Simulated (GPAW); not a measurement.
# AlP (F-43m): how ε∞ follows the gap

The empty bands of AlP (F-43m) are shifted up rigidly by Δ, and ε∞ is computed for each shift.

Symmetry: F-43m, No. 216, cubic system. Conventional cell: a = 5.451 Å, b = 5.451 Å, c = 5.451 Å, α = 90.00°, β = 90.00°, γ = 90.00°. P on site c has 4 Al at 2.36 Å as nearest neighbours. Al on site a is surrounded by 4 P at 2.36 Å.

Method: GPAW 26.7.0, LDA, RPA, k-mesh 11×11×11, local fields up to 50 eV, Lorentzian half width 0.15 eV.

Launch of the response step: `OMP_NUM_THREADS=1 python df.py`. The series took 67 s in all, its band step included, on 1 thread of Arm Neoverse V2 (shared host).

```tsv
Δ (eV)	ε∞
0.00	8.008
0.40	7.503
0.80	7.072
1.20	6.696
1.60	6.367
2.00	?
```

With one effective transition at E₀ and fixed dipole strength, ε∞ − 1 = A/(E₀ + Δ), so 1/(ε∞ − 1) is linear in Δ.

Working, on the rows shown:

| x = Δ (eV) | y = 1/(ε∞ − 1) |
| --- | --- |
| 0 | 0.142694 |
| 0.4 | 0.153775 |
| 0.8 | 0.16469 |
| 1.2 | 0.175562 |
| 1.6 | 0.186324 |

Means: x̄ = 0.8, ȳ = 0.16461. Σ(x − x̄)(y − ȳ) = 0.04362, Σ(x − x̄)² = 1.6. Slope = 0.04362 / 1.6 = 0.02726; intercept = ȳ − slope · x̄ = 0.1428. Turned back into ε∞, the line misses the rows shown by at most 0.0052.

Task: Fill in the last column of the withheld row.

Result: At x = 2 the line gives y = 0.19732, that is 6.068. The run gave 6.074, so the extrapolation is off by 0.0062, 0.3 % of the range in the table.

Refitted with all rows, the slope is 0.02718 and the intercept 0.14285. These give E₀ = intercept/slope = 5.3 eV, far above the least direct gap of 3.16 eV: most of the screening comes from transitions well over the edge. Over the first step ε∞ falls by 16 % per eV. The cell comes from an older database entry, whose edges can be off by a per cent or so. Excitons are left out; LDA gaps are as a rule too small. The values come from a sum over the points of one k-mesh and carry its error, which grows as the direct gap shrinks.

[Logs are printed without paths, hosts, clocks, repeated set-up lines and the standing remarks that a program may print on its own settings, such as how far it seeks lower states.]
